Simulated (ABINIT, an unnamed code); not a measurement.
# PbBrCl (P4/nmm): G0W0 with ABINIT, start to end, part 3 of 3

How does a plane-wave GW calculation on PbBrCl (P4/nmm) run from the first input to the gap?

ABINIT 10.8.3; LDA and many-body steps on it, plane waves. Known limits of the many-body steps: not at the basis limit; exchange with frozen shells missing; no spin-orbit coupling; coarse k mesh.

So far. Step 3 (Bands along the symmetry lines): The gap is 2.885 eV, −0.053 eV from the run before at this level. Step 4 (Empty states on the mesh, 2×2×1 mesh, 123 bands): On this mesh the gap is 3.633 eV. The earlier step found 2.937 eV, so this mesh misses an edge.

**5. Screening, 2×2×1 mesh, 113 bands, screening to 98 eV**

The RPA dielectric matrix is built and inverted for each q.

This step: RPA screening on LDA, plane waves, norm-conserving pseudopotentials.

File run.abi:

```
acell 3*1.0 Angstrom
rprim 
  4.703055000000 0.000000000000 0.000000000000
  0.000000000000 4.703055000000 0.000000000000
  0.000000000000 0.000000000000 7.902407000000
ntypat 3
znucl 82 35 17
natom 6
typat 1 1 2 2 3 3
xred 
  0.500000000000 0.000000000000 0.766938000000
  0.000000000000 0.500000000000 0.233062000000
  0.000000000000 0.500000000000 0.635174000000
  0.500000000000 0.000000000000 0.364826000000
  0.000000000000 0.000000000000 0.000000000000
  0.500000000000 0.500000000000 0.000000000000
pp_dirpath "pseudos"
pseudos "Pb.upf, Br.upf, Cl.upf"
ecut 24
ngkpt 2 2 1
nshiftk 1
shiftk 0 0 0
kptopt 1
chksymbreak 0
istwfk *1
occopt 1
irdwfk 1
optdriver 3
nband 113
ecuteps 3.6
inclvkb 2
awtr 1
symchi 1
indata_prefix "in"
outdata_prefix "out"
tmpdata_prefix "tmp"
```

On the command line:

```sh
OMP_NUM_THREADS=1 mpirun -n 4 abinit run.abi > log
```

Numbers of over 12 decimals in the logs are rounded to 6 here.

Output:

```text
.Version 10.8.3 of ABINIT. v10.8.2 released Aug 2026.

 Symmetries : space group P4/n m m (#129); Bravais tP (primitive tetrag.)
[... echo of the input left out ...]
== DATASET  1 ==================================================================
-   mpi_nproc: 4, omp_nthreads: 1 (-1 if OMP is not activated)

--- !DatasetInfo
iteration_state: {dtset: 1, }
dimensions: {natom: 6, nkpt: 3, mband: 113, nsppol: 1, nspinor: 1, nspden: 1, mpw: 6652, }
cutoff_energies: {ecut:  24.0, pawecutdg:  -1.0, }
electrons: {nelect:   5.60000000E+01, charge:   0.00000000E+00, occopt:   1.00000000E+00, tsmear:   1.00000000E-02, }

 SCREENING: Calculation of the susceptibility and dielectric matrices

 Based on a program developped by R.W. Godby, V. Olevano, G. Onida, and L. Reining.
 Incorporated in ABINIT by V. Olevano, G.-M. Rignanese, and M. Torrent.
.Using double precision arithmetic ; gwpc =  8

[... cell and pseudopotentials left out ...]
--------------------------------------------------------------------------------

 ==== K-mesh for the wavefunctions ====
 Number of points in the irreducible wedge :     3
[... list of points left out ...]
 Together with 16 symmetry operations and time-reversal symmetry
 yields     4 points in the full Brillouin Zone.

 ==== Q-mesh for the screening function ====
 Number of points in the irreducible wedge :     3
[... list of points left out ...]
 Together with 16 symmetry operations and time-reversal symmetry
 yields     4 points in the full Brillouin Zone.

 setmesh: FFT mesh size selected  =    30x   30x   45
          total number of points  =        40500

 vcoul_init : cutoff-mode = AUXILIARY_FUNCTION
 q-points for optical limit:   1
     1)      0.000010    0.000020    0.000030

- screening: taking advantage of time-reversal symmetry
- Maximum band index for partially occupied states nbvw = 28
- Remaining bands to be divided among processors   nbcw = 85
- Number of bands treated by each node ~21

 Number of electrons calculated from density =   56.0000; Expected =   56.0000
 average of density, n =  0.047476
 r_s =    1.7132
 omega_plasma =   21.0180 [eV]

 calculating chi0 at frequencies [eV] :
  1    0.000000E+00    0.000000E+00
  2    0.000000E+00    2.101801E+01

--------------------------------------------------------------------------------
  q-point number  1        q = ( 0.000000, 0.000000, 0.000000) [r.l.u.]
--------------------------------------------------------------------------------
[... chi0 elements left out ...]
 For q-point:  0.000010 0.000020 0.000030
  dielectric constant =   5.9114
  dielectric constant without local fields =   6.8791

  Average fulfillment of the sum rule on Im[epsilon] for q-point    1 :     60.51  [%]
[... wings left out ...]
  q-point number  2        q = ( 0.500000, 0.000000, 0.000000) [r.l.u.]
--------------------------------------------------------------------------------
[... chi0 elements left out ...]
  Average fulfillment of the sum rule on Im[epsilon] for q-point    2 :     66.01  [%]

 [... 1 further q-points ...]
```

This step gave:

```
ε∞ with local fields, on this mesh, along the program's q direction : 5.911
the same without local fields                                       : 6.879
plasma frequency                                                    : 21.02 eV
plane waves in the screening matrix                                 : 385
```

Local fields lower ε∞ by 14 %. On a Γ-centred mesh this coarse the value itself is usually too large, while a short band sum pulls it down.

**6. Self-energy, 2×2×1 mesh, 113 bands, screening to 98 eV**

The self-energy is evaluated for the states that the input lists, and the levels follow from it, in one-shot runs by the linearised quasiparticle equation.

This step: G0W0 on LDA, plane waves, norm-conserving pseudopotentials.

Changes to run.abi since step 5:

```diff
@@ -27,8 +27,19 @@
 irdwfk 1
-optdriver 3
+optdriver 4
 nband 113
+gwcalctyp 0
+ecutsigx 24
+symsigma 1
+nkptgw 3
+kptgw 
+  0.5000000000 0.5000000000 0.0000000000
+  0.5000000000 0.0000000000 0.0000000000
+  0.0000000000 0.0000000000 0.0000000000
+bdgw 
+  27 30
+  27 30
+  26 31
 ecuteps 3.6
-inclvkb 2
-awtr 1
-symchi 1
+irdscr 1
+ppmodel 1
 indata_prefix "in"
```

Output:

```text
.Version 10.8.3 of ABINIT. v10.8.2 released Aug 2026.

 Symmetries : space group P4/n m m (#129); Bravais tP (primitive tetrag.)
[... echo of the input left out ...]
== DATASET  1 ==================================================================
-   mpi_nproc: 4, omp_nthreads: 1 (-1 if OMP is not activated)

--- !DatasetInfo
iteration_state: {dtset: 1, }
dimensions: {natom: 6, nkpt: 3, mband: 113, nsppol: 1, nspinor: 1, nspden: 1, mpw: 6652, }
cutoff_energies: {ecut:  24.0, pawecutdg:  -1.0, }
electrons: {nelect:   5.60000000E+01, charge:   0.00000000E+00, occopt:   1.00000000E+00, tsmear:   1.00000000E-02, }

 SIGMA: Calculation of the GW corrections

 Based on a program developped by R.W. Godby, V. Olevano, G. Onida, and L. Reining.
 Incorporated in ABINIT by V. Olevano, G.-M. Rignanese, and M. Torrent.
.Using double precision arithmetic ; gwpc =  8

[... cell and pseudopotentials left out ...]
--------------------------------------------------------------------------------

 ==== K-mesh for the wavefunctions ====
 Number of points in the irreducible wedge :     3
[... list of points left out ...]
 Together with 16 symmetry operations and time-reversal symmetry
 yields     4 points in the full Brillouin Zone.

 ==== Q-mesh for screening function ====
 Number of points in the irreducible wedge :     3
[... list of points left out ...]
 Together with 16 symmetry operations and time-reversal symmetry
 yields     4 points in the full Brillouin Zone.

 vcoul_init : cutoff-mode = AUXILIARY_FUNCTION
 q-points for optical limit:   1
     1)      0.000010    0.000020    0.000030
 setmesh: FFT mesh size selected  =    40x   40x   72
          total number of points  =       115200

 Number of electrons calculated from density =   56.0000; Expected =   56.0000
 average of density, n =  0.047476
 r_s =    1.7132
 omega_plasma =   21.0180 [eV]

 === KS Band Gaps ===
  >>>> For spin  1
   Minimum direct gap =   3.7421 [eV], located at k-point      :   0.5000  0.0000  0.0000
   Fundamental gap    =   3.6326 [eV], Top of valence bands at :   0.5000  0.5000  0.0000
                                       Bottom of conduction at :   0.5000  0.0000  0.0000
 SIGMA fundamental parameters:
 PLASMON POLE MODEL  1
 number of plane-waves for SigmaX                 6645
 number of plane-waves for SigmaC and W            385
 number of plane-waves for wavefunctions          6645
 number of bands                                   113
 number of independent spin polarizations            1
 number of spinorial components                      1
 number of k-points in IBZ                           3
 number of q-points in IBZ                           3
 number of symmetry operations                      16
 number of k-points in BZ                            4
 number of q-points in BZ                            4
 number of frequencies for dSigma/dE                 9
 frequency step for dSigma/dE [eV]                0.25
 number of omega for Sigma on real axis              0
 max omega for Sigma on real axis  [eV]           0.00
 zcut for avoiding poles [eV]                     0.10

 EPSILON^-1 parameters (SCR file):
 dimension of the eps^-1 matrix on file            385
 dimension of the eps^-1 matrix used               385
 number of plane-waves for wavefunctions          6645
 number of bands                                   113
 number of q-points in IBZ                           3
 number of frequencies                               2
 number of real frequencies                          1
 number of imag frequencies                          1

 matrix elements of self-energy operator (all in [eV])

 Perturbative Calculation

--- !SelfEnergy_ee
iteration_state: {dtset: 1, }
kpoint     : [   0.500,    0.500,    0.000, ]
spin       : 1
KS_gap     :    4.310
QP_gap     :    5.467
Delta_QP_KS:    1.157
data: !SigmaeeData |
     Band     E0 <VxcDFT>   SigX SigC(E0)      Z dSigC/dE  Sig(E)    E-E0       E
       27   1.160 -13.343 -16.854   3.111   0.778  -0.285 -13.654  -0.311   0.849
       28   1.160 -13.343 -16.854   3.111   0.778  -0.285 -13.654  -0.311   0.849
       29   5.471 -11.268  -7.449  -2.763   0.801  -0.248 -10.422   0.846   6.317
       30   5.471 -11.268  -7.449  -2.763   0.801  -0.248 -10.422   0.846   6.317

--- !SelfEnergy_ee
iteration_state: {dtset: 1, }
kpoint     : [   0.500,    0.000,    0.000, ]
spin       : 1
KS_gap     :    3.742
QP_gap     :    4.851
Delta_QP_KS:    1.109
data: !SigmaeeData |
     Band     E0 <VxcDFT>   SigX SigC(E0)      Z dSigC/dE  Sig(E)    E-E0       E
       27   1.051 -13.554 -17.105   3.108   0.778  -0.286 -13.899  -0.345   0.706
       28   1.051 -13.554 -17.105   3.108   0.778  -0.286 -13.899  -0.345   0.706
       29   4.793 -10.781  -7.134  -2.703   0.809  -0.236 -10.017   0.764   5.557
       30   4.793 -10.781  -7.134  -2.703   0.809  -0.236 -10.017   0.764   5.557

--- !SelfEnergy_ee
iteration_state: {dtset: 1, }
kpoint     : [   0.000,    0.000,    0.000, ]
spin       : 1
KS_gap     :    4.346
QP_gap     :    5.507
Delta_QP_KS:    1.161
data: !SigmaeeData |
     Band     E0 <VxcDFT>   SigX SigC(E0)      Z dSigC/dE  Sig(E)    E-E0       E
       26   0.735 -12.440 -15.974   3.093   0.775  -0.289 -12.782  -0.342   0.393
       27   0.735 -12.440 -15.974   3.093   0.775  -0.289 -12.782  -0.342   0.393
       28   0.747 -12.400 -15.623   2.825   0.781  -0.280 -12.711  -0.311   0.437
       29   5.094 -10.803  -6.913  -2.844   0.813  -0.231  -9.953   0.850   5.944
       30   5.183 -11.044  -7.329  -2.701   0.805  -0.242 -10.228   0.817   6.000
       31   5.183 -11.044  -7.329  -2.701   0.805  -0.242 -10.228   0.817   6.000

 New Fermi energy :        1.115215E-01 Ha ,    3.034655E+00 eV

 === QP Band Gaps ===
  >>>> For spin  1
   Minimum direct gap =   4.8507 [eV], located at k-point      :   0.5000  0.0000  0.0000
   Fundamental gap    =   4.7075 [eV], Top of valence bands at :   0.5000  0.5000  0.0000
                                       Bottom of conduction at :   0.5000  0.0000  0.0000

== END DATASET(S) ==============================================================
================================================================================

 -outvars: echo values of variables after computation  --------
           etotal      0.0000000000E+00
            nband         113
             nkpt           3
          spgroup         129
 [... the other variables as echoed above ...]

 Calculation completed.
```

Numbers from this step:

```
G0W0 gap on the points computed              : 4.708 eV
starting gap on the mesh                     : 3.633 eV
k of the valence top                         : 0.5, 0.5, 0
k of the conduction bottom                   : 0.5, 0, 0
Z at the valence top                         : 0.778
Z at the conduction bottom                   : 0.809
least direct G0W0 gap on the computed points : 4.851 eV
```

The gap on the mesh goes from 3.63 eV to 4.71 eV, a correction of +1.08 eV. The start differs from the 2.94 eV found before because the two sample other k points.

Limits: finite bands, cutoff and mesh; exchange with frozen shells missing; no spin-orbit coupling; coarse k mesh. v1 is the top filled band, c1 the lowest empty one. The levels before and after the correction (eV, zero at the valence-band top of each column):

```csv
,conduction bottom,valence top
Kohn-Sham,3.63,0.00
G0W0,4.71,0.00
```

```csv
,level,energy (eV)
Kohn-Sham,(0.5 0.5 0) v2-v1,0.000
Kohn-Sham,(0.5 0.5 0) c1-c2,4.311
Kohn-Sham,(0.5 0 0) v2-v1,-0.109
Kohn-Sham,(0.5 0 0) c1-c2,3.633
G0W0,(0.5 0.5 0) v2-v1,0.000
G0W0,(0.5 0.5 0) c1-c2,5.468
G0W0,(0.5 0 0) v2-v1,-0.143
G0W0,(0.5 0 0) c1-c2,4.708
```

**8. Summary of results**

| Item | Value |
| --- | --- |
| LDA gap | 2.88 eV, indirect |
| G0W0 gap on the mesh | 4.71 eV |
| G0W0 gap over the zone (rigid shift) | 3.96 eV |
| GW settings | 2×2×1 mesh, 113 bands, screening to 98 eV, Godby-Needs plasmon pole |
| known limits | not at the basis limit; exchange with frozen shells missing; no spin-orbit coupling; coarse k mesh |

What this shows: G0W0 moves the gap on the mesh from 3.63 eV to 4.71 eV (+1.08 eV), with Z of 0.78 and 0.81 at the edges. The mesh misses the band edges by 0.75 eV in all; a rigid shift gives 3.96 eV for the zone. Local fields lower the RPA ε∞ on this mesh from 6.88 to 5.91; a Γ-centred mesh this coarse tends to raise both, most where the direct gap is narrow, while a short band sum lowers them. Bands and cutoff are finite, so the gap is not at the basis limit. The miss can reach some tenths of an eV and take either sign; the mesh is an error of its own. A denser mesh or path gives a starting gap of 2.88 eV: the GW mesh misses a band edge, so its gaps are not the fundamental one. The 2×2×1 mesh is coarse for this cell, which bears on the long-range parts of exchange and screening. Where an edge is built on 6p states of lead, bismuth or thallium, scalar-relativistic gaps usually stand too wide, by a few tenths to over one eV. The norm-conserving file of at least one element keeps a d shell over frozen s and p shells of the same row. Exchange with those shells is missing from the self-energy, an error of 0.3 to 0.9 eV in cases checked, whose sign depends on which edge lies on those atoms. The many-body steps are scalar-relativistic: spin-orbit coupling is not in them.

[Paths, hosts, dates, memory and timing lines, banners, echoed tables and standing remarks are left out of the program output.]

[Logs are printed without paths, hosts, clocks, repeated set-up lines and the standing remarks that a program may print on its own settings, such as how far it seeks lower states.]

[Runs of the session that timed out or met a known fault of the program may be left out.]

[Hosts, paths, dates, database ids (printed as entryN), source tags and the programs' standing remarks are cut or masked in the printed files.]

[G0W0 gaps are taken among the corrected bands and points alone; a level outside them can change the order at an edge.]

[Where the unnamed code stands beside ABINIT at settings called matched, ABINIT's density can come from a denser mesh and the files from another edition; pairs whose starting gaps differed by over 0.03 eV were left out, so agreement reads better than it is.]
